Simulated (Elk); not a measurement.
# CrSe2: orders under a distortion at fixed volume

How does a distortion at fixed volume change the magnetic state of CrSe2?

Calculated with Elk 11.2.3 (patched build); PBE with U = 4.40 eV, J = 0.90 eV on Cr d; all-electron APW+lo, Dirac cores, scalar-relativistic bands.

Report form: the programs' logs are mostly left out.

### Step 1. Set-up

It takes space group P-3m1 (No. 164, trigonal). The conventional cell has a = 3.528 Å, b = 3.528 Å, c = 5.773 Å, α = 90.00°, β = 90.00°, γ = 120.00°. Cr has 6 Se at 2.49 Å nearest. Nearest to Se lie 3 Cr at 2.49 Å. Farther neighbours and most contacts between anions are not listed.

The cell comes from a database of computed structures and need not be the stable phase.

### Step 2. Factor 0.92, start ferro +

The series opens at one end, with each start in turn. A Hubbard term is added for the open shell, at a value in common use.

Lengths along c scale by the factor and those normal to it by its inverse root. Atoms keep their fractional places. The sphere radii are fixed at values that fit the tightest cell, so that all points share one basis rule.

The last three numbers of an atom's line are a seed field in its sphere. It points against the wanted moment and shrinks by the factor reducebf each loop.

The input, elk.in:

```
! muffin-tin radii typed in the species files (bohr): Se 2.3148, Cr 2.3148
tasks
  0

xctype
  20

rgkmax
  7.0

nempty
  14

swidth
  0.005

reducebf
  0.6

epsengy
  1e-05

maxscl
  100

lmaxi
  2

spinpol
  .true.

sppath
  './'

avec
  6.95090943671 0.00000000000 0.00000000000
  -3.47545471836 6.01966415153 0.00000000000
  0.00000000000 0.00000000000 10.03668450634

atoms
  2
  'Cr.in'
  1
  0.0000000000 0.0000000000 0.0000000000   0.000000 0.000000 -0.225000
  'Se.in'
  2
  0.6666666700 0.3333333300 0.7528510100   0.000000 0.000000 0.000000
  0.3333333300 0.6666666700 0.2471489900   0.000000 0.000000 0.000000

ngridk
  6 6 6

dft+u
  1 1
  1 2 0.161697 0.033074
```

Run with:

```sh
$ OMP_NUM_THREADS=2 elk
```

The job ended after 4.7 min (2 threads of Arm Neoverse V2, shared host; peak memory 0.21 GiB).

Spin moment in the muffin-tin sphere by atom:

```tsv
atom	spin moment in the muffin-tin sphere (μB)
Cr1	0.999
Se2	-0.042
Se3	-0.042
```

Read from the output:

```yaml
density_of_states_at_the_fermi_level: 1.606 states/eV/cell
moment_between_the_spheres: 0.04494 μB
magnetization: 0.9595 μB
final_state: ferromagnetic
```

After 32 cycles the largest moment stands at 0.999 μB.

### Step 3. Factor 0.92, start no spin polarisation

elk.in: that of step 2 with these lines changed.

```diff
@@ -16,5 +16,2 @@
 
-reducebf
-  0.6
-
 epsengy
@@ -27,5 +24,2 @@
   2
-
-spinpol
-  .true.
 
@@ -43,3 +37,3 @@
   1
-  0.0000000000 0.0000000000 0.0000000000   0.000000 0.000000 -0.225000
+  0.0000000000 0.0000000000 0.0000000000   0.000000 0.000000 0.000000
   'Se.in'
```

Run with:

```sh
$ OMP_NUM_THREADS=2 elk
```

Wall time 1.7 min (2 threads); peak memory 0.13 GiB; 3.3 min of CPU time.

Numbers from this step:

```
density of states at the Fermi level : 4.111 states/eV/cell
final state                          : non-magnetic (no spin polarisation)
```

It lies 1917 meV a seeded atom over the parallel start.

### Step 4. Factor 1.08, start ferro +

The other end of the series.

The input, elk.in:

```
! muffin-tin radii typed in the species files (bohr): Se 2.3148, Cr 2.3148
tasks
  0

xctype
  20

rgkmax
  7.0

nempty
  14

swidth
  0.005

reducebf
  0.6

epsengy
  1e-05

maxscl
  100

lmaxi
  2

spinpol
  .true.

sppath
  './'

avec
  6.41539891067 0.00000000000 0.00000000000
  -3.20769945534 5.55589843197 0.00000000000
  0.00000000000 0.00000000000 11.78219485526

atoms
  2
  'Cr.in'
  1
  0.0000000000 0.0000000000 0.0000000000   0.000000 0.000000 -0.225000
  'Se.in'
  2
  0.6666666700 0.3333333300 0.7528510100   0.000000 0.000000 0.000000
  0.3333333300 0.6666666700 0.2471489900   0.000000 0.000000 0.000000

ngridk
  6 6 6

dft+u
  1 1
  1 2 0.161697 0.033074
```

Run with:

```sh
$ OMP_NUM_THREADS=2 elk
```

Elapsed: 4.5 min, on 2 threads; peak memory 0.22 GiB; 8.9 min of CPU time.

Read from the output:

| Quantity | Value |
| --- | --- |
| density of states at the Fermi level | 1.152 states/eV/cell |
| moment between the spheres | 0.09883 μB |
| magnetization | 2.569 μB |
| final state | ferromagnetic |
| largest moment | 2.829 μB |

After 34 cycles the largest moment stands at 2.83 μB.

### Step 5. An attempt with other settings

A slip in the input shows what the program catches and what it lets pass.

The input, elk.in:

```
tasks
  0

xctype
  20

rgkmax
  7.0

nempty
  14

swidth
  0.005

reducebf
  0.6

epsengy
  1e-05

maxscl
  60

lmaxi
  2

spinpol
  .true.

sppath
  './'

avec
  6.66707811846 0.00000000000 0.00000000000
  -3.33353905923 5.77385901953 0.00000000000
  0.00000000000 0.00000000000 10.90943968080

atoms
  2
  'Cr.in'
  1
  0.0000000000 0.0000000000 0.0000000000   0.000000 0.000000 -0.225000
  'Se.in'
  2
  0.6666666700 0.3333333300 0.7528510100   0.000000 0.000000 0.000000
  0.3333333300 0.6666666700 0.2471489900   0.000000 0.000000 0.000000

ngrid
  6 6 6

dft+u
  1 1
  1 2 0.161697 0.033074
```

Run with:

```sh
$ OMP_NUM_THREADS=2 elk
```

Elapsed: 0.01 s, on 2 threads; peak memory 0.05 GiB.

The input was rejected at the start.

The program's message: “Error(readinput): invalid block name : ngrid”

A key was misspelt on purpose.

The name must match the manual letter for letter.

### Step 6. Trends

The largest sphere moment, ferro + by c at fixed volume:

```tsv
c at fixed volume (factor)	largest sphere moment, ferro + (μB)
0.9200	0.999
0.9600	0.995
1.0000	2.85
1.0400	2.84
1.0800	2.83
```

Energy less that of the parallel start, no spin polarisation against c at fixed volume:

```tsv
c at fixed volume (factor)	energy less that of the parallel start, no spin polarisation (meV a seeded atom)
0.9200	1917
0.9600	1792
1.0000	2295
1.0400	2183
1.0800	2095
```

### Step 7. Summary of results

```json
{"moment, parallel start": "0.995 to 2.85 μB", "states met from spin-polarised starts": "ferromagnetic"}
```

What this shows: The moment of the parallel start goes from 0.999 μB at 0.92 to 2.83 μB at 1.08. One step is far larger than the others: the runs change state there, which under a U can be a jump between orbital fillings that hangs on the start. With a GGA and lmaxo under 10 this build's totals carry angular errors that reach some ten meV an atom in oxides, so smaller differences are in doubt.

[Logs and program files are shortened in this print: banners, set-up blocks, solver, clock and traceback lines can be left out without a mark of their own.]

[Logs are printed without paths, hosts, clocks, repeated set-up lines and the standing remarks that a program may print on its own settings, such as how far it seeks lower states.]

[Hosts, paths, dates, database ids (printed as entryN), source tags and the programs' standing remarks are cut or masked in the printed files.]

[Where a cell is said to come from a database of computed structures, the database is the Materials Project.]
